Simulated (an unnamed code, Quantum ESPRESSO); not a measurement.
**CaF2 (Fluorite): from Born charge to LO-TO splitting**

How high does the longitudinal optical mode of CaF2 (Fluorite) lie, given the transverse one, the Born charge and ε∞?

Main program and level: Quantum ESPRESSO 8.0 development, patched; DFT LDA, scalar-relativistic, plane waves, PseudoDojo norm-conserving pseudopotentials.

### Step 1. The relaxed structure

Symmetry: Fm-3m, No. 225, cubic system. The conventional cell has a = 5.320 Å, b = 5.320 Å, c = 5.320 Å, α = 90.00°, β = 90.00°, γ = 90.00°. Nearest to Ca lie 8 F at 2.30 Å. Nearest to F lie 4 Ca at 2.30 Å. Farther neighbours and most contacts between anions are not listed.

This is the cell after its relaxation at this level of theory, not the database cell from which that began.

### Step 2. What the response run gave

A linear-response run on the relaxed cell, with the response to an electric field; only its zone-centre results are used. Cutoff 84 Ry, k mesh 8×8×8.

Output:

```text
[banners, grids, parts of the stress and lines that vanish by symmetry left out]
Program PHONON v.8.0dev
     Dynamical matrices for q-points given in input
     (   1q-points):
[...]
Exchange-correlation= PW
                           (   1   4   0   0   0   0   0)
[...]
kinetic-energy cut-off    =      84.0000  Ry
     charge density cut-off    =     336.0000  Ry
     convergence threshold     =      1.0E-18
[...]
Exchange-correlation= PW
                           (   1   4   0   0   0   0   0)
[...]
q = (   0.0000000   0.0000000   0.0000000 )
     49 Sym.Ops. (with q -> -q+G )
     G cutoff =  430.1693  (  26469 G-vectors)     FFT grid: ( 45, 45, 45)
     number of k points=    29
[...]
Mode symmetry, O_h (m-3m)  point group:
[...]
Dielectric constant
[...]
End of electric fields calculation
          Dielectric constant in cartesian axis
          (       2.364848774       0.000000000       0.000000000 )
          (       0.000000000       2.364848774      -0.000000000 )
          (       0.000000000      -0.000000000       2.364848774 )
          Effective charges (d Force / dE) in cartesian axis without acoustic sum rule applied (asr)
           atom    1  Ca    Mean Z*:        2.38209
      Ex  (        2.38209        0.00000       -0.00000 )
      Ey  (        0.00000        2.38209        0.00000 )
      Ez  (       -0.00000        0.00000        2.38209 )
           atom    2  F     Mean Z*:       -1.19098
      Ex  (       -1.19098        0.00000       -0.00000 )
      Ey  (        0.00000       -1.19098        0.00000 )
      Ez  (       -0.00000        0.00000       -1.19098 )
           atom    3  F     Mean Z*:       -1.19098
      Ex  (       -1.19098        0.00000       -0.00000 )
      Ey  (        0.00000       -1.19098        0.00000 )
      Ez  (       -0.00000        0.00000       -1.19098 )
          Effective charges Sum: Mean:        0.00014
[...]
Effective charges (d Force / dE) in cartesian axis with asr applied:
           atom    1  Ca    Mean Z*:        2.38204
[...]
atom    2  F     Mean Z*:       -1.19102
[...]
atom    3  F     Mean Z*:       -1.19102
[...]
Dielectric constant from finite-differences
          (       2.364837888      -0.000000000      -0.000000000 )
          (      -0.000000000       2.364837888       0.000000000 )
          (      -0.000000000       0.000000000       2.364837888 )
[...]
(      -0.000000000       0.000000000      -0.000000000 )
          (      -0.000000000       0.000000000      -0.000000000 )
[...]
(       0.000000000       0.000000000      -0.000000000 )
          (       0.115719130      -0.000000000       0.000000000 )
          (      -0.000000000       0.115719130       0.000000000 )
          (       0.115719130       0.000000000      -0.000000000 )
          (       0.000000000      -0.000000000      -0.000000000 )
[...]
Representation #   1 modes #   1   2   3
[...]
End of self-consistent calculation
     Convergence has been achieved
     Representation #   2 modes #   4   5   6
[...]
End of self-consistent calculation
     Convergence has been achieved
     Representation #   3 modes #   7   8   9
[...]
End of self-consistent calculation
     Convergence has been achieved
[...]
Dielectric constant in cartesian axis
          (       2.364848774       0.000000000       0.000000000 )
          (       0.000000000       2.364848774      -0.000000000 )
          (       0.000000000      -0.000000000       2.364848774 )
          Effective charges (d Force / dE) in cartesian axis without acoustic sum rule applied (asr)
           atom    1  Ca    Mean Z*:        2.38209
      Ex  (        2.38209        0.00000       -0.00000 )
      Ey  (        0.00000        2.38209        0.00000 )
      Ez  (       -0.00000        0.00000        2.38209 )
           atom    2  F     Mean Z*:       -1.19098
      Ex  (       -1.19098        0.00000       -0.00000 )
      Ey  (        0.00000       -1.19098        0.00000 )
      Ez  (       -0.00000        0.00000       -1.19098 )
           atom    3  F     Mean Z*:       -1.19098
      Ex  (       -1.19098        0.00000       -0.00000 )
      Ey  (        0.00000       -1.19098        0.00000 )
      Ez  (       -0.00000        0.00000       -1.19098 )
          Effective charges Sum: Mean:        0.00014
[...]
Effective charges (d Force / dE) in cartesian axis with asr applied:
           atom    1  Ca    Mean Z*:        2.38204
[...]
atom    2  F     Mean Z*:       -1.19102
[...]
atom    3  F     Mean Z*:       -1.19102
[...]
q = (    0.000000000   0.000000000   0.000000000 )
[...]
freq (    1) =      -0.051570 [THz] =      -1.720184 [cm-1]
     freq (    2) =      -0.051570 [THz] =      -1.720184 [cm-1]
     freq (    3) =      -0.051570 [THz] =      -1.720184 [cm-1]
     freq (    4) =       8.358751 [THz] =     278.817929 [cm-1]
     freq (    5) =       8.358751 [THz] =     278.817929 [cm-1]
     freq (    6) =       8.358751 [THz] =     278.817929 [cm-1]
     freq (    7) =      10.180156 [THz] =     339.573447 [cm-1]
     freq (    8) =      10.180156 [THz] =     339.573447 [cm-1]
     freq (    9) =      10.180156 [THz] =     339.573447 [cm-1]
[...]
Mode symmetry, O_h (m-3m)  point group:
     freq (   1-   3) =         -1.7  [cm-1]   --> T_1u G_15  G_4- I
     freq (   4-   6) =        278.8  [cm-1]   --> T_1u G_15  G_4- I
     freq (   7-   9) =        339.6  [cm-1]   --> T_2g G_25' G_5+ R

   JOB DONE.
```

```csv
quantity,value
cell volume Ω (Å³),37.651
mass of Ca (u),40.078
mass of F (u),18.998
"Born charge of Ca, raw (e)",2.382
"Born charge of F, raw (e)",-1.191
ε∞,2.365
ω(TO) after the sum rule (cm⁻¹),278.8
```

### Step 3. The calculation

The charges must sum to zero over the cell; taking off their mean, 0.000 e, leaves Z* = 2.382 e on Ca. In the polar mode Ca moves against the two F, so the reduced mass is μ = 40.08 × 38.00 / 78.07 = 19.505 u.

A longitudinal wave builds up a field that adds to the restoring force: ω(LO)² = ω(TO)² + 4π Z*² / (μ Ω ε∞), in Hartree atomic units. With μ = 35555 electron masses and Ω = 254.08 bohr³ the second term is 3.3377e-06 Ha², or 160774 cm⁻² (1 Ha = 219474.6 cm⁻¹).

So ω(LO) = √(77741 + 160774) = 488.4 cm⁻¹, and by the Lyddane-Sachs-Teller relation ε₀ = ε∞ (ω(LO)/ω(TO))² = 7.26.

### Step 4. Check against the program

The analysis program adds the same non-analytic term to the full matrix, here for q along (1 0 0).

Output:

```text
[banners, grids, parts of the stress and lines that vanish by symmetry left out]
[banner, memory and clock lines left out]
Program DYNMAT v.8.0dev

     Reading Dynamical Matrix from file g.dyn
     ...Force constants read
     ...epsilon and Z* read
     ...Raman cross sections read

     Polarizability (A^3 units)
     multiply by 0.687309 for Clausius-Mossotti correction (not under assume_isolated = 'mt')
         4.089337    0.000000    0.000000
         0.000000    4.089337   -0.000000
         0.000000   -0.000000    4.089337

     IR activities are in (D/A)^2/amu units
     Raman activities are in A^4/amu units
     multiply Raman by 0.223156 for Clausius-Mossotti correction (not under assume_isolated = 'mt')

# mode   [cm-1]    [THz]      IR          Raman   depol.fact
    1     -0.00   -0.0000    0.0000         0.0000    0.4571
    2      0.00    0.0000    0.0000         0.0000    0.4961
[...]
8    339.58   10.1804    0.0000         0.9490    0.7500
    9    488.37   14.6411    6.7116         0.0000    0.7433

[end of the log left out, with the tail of the file of modes that dynmat.x writes under the same name]
```

ε₀ comes from the program's run without a direction of q.

```csv
quantity,by hand,program
ω(LO) (cm⁻¹),488.4,488.4
ε₀,7.26,7.26
```

### Step 5. Summary of results

| Item | Value |
| --- | --- |
| TO mode | 278.8 cm⁻¹ |
| LO mode | 488.4 cm⁻¹ |
| static dielectric constant | 7.255 |

What this shows: The LO mode of CaF2 (Fluorite) lies at 488 cm⁻¹, 210 cm⁻¹ above the TO mode; the formula meets the program within 0.1 cm⁻¹, as it must for a cubic crystal with one polar mode. ω(LO)² − ω(TO)² goes with Z*²/ε∞: an error of 5 % in ε∞ would move the LO mode by 7.9 cm⁻¹, and semilocal functionals tend to overestimate ε∞. These are harmonic values at zero temperature, at the volume of this functional, for the structure held cubic; stability elsewhere in the zone is no part of this calculation.

Measured cost of this study's runs, whether or not they are used above (LDA, CaF2, 3 atoms, k-mesh 8×8×8, cutoff 84 Ry), on shared hosts:

| program | run | hardware | runs | wall time |
| --- | --- | --- | --- | --- |
| Quantum ESPRESSO's pw.x | SCF | 2 MPI ranks of AMD EPYC 9R14 (Zen 4) | 1 | 14 s |
| Quantum ESPRESSO's ph.x | phonons by linear response | 2 MPI ranks of AMD EPYC 9R14 (Zen 4) | 1 | 12 min |
| Quantum ESPRESSO's dynmat.x | zone-centre modes, IR and Raman | 1 thread of AMD EPYC 9R14 (Zen 4) | 2 | 0.62 to 0.65 s each |

Each time is that of one step. Some steps read the files of earlier runs, which need not all be listed here.

[Host names and launcher messages were left out of these logs when they were recorded.]

[Logs are printed without paths, hosts, clocks, repeated set-up lines and the standing remarks that a program may print on its own settings, such as how far it seeks lower states.]

[Hosts, paths, dates, database ids (printed as entryN), source tags and the programs' standing remarks are cut or masked in the printed files.]
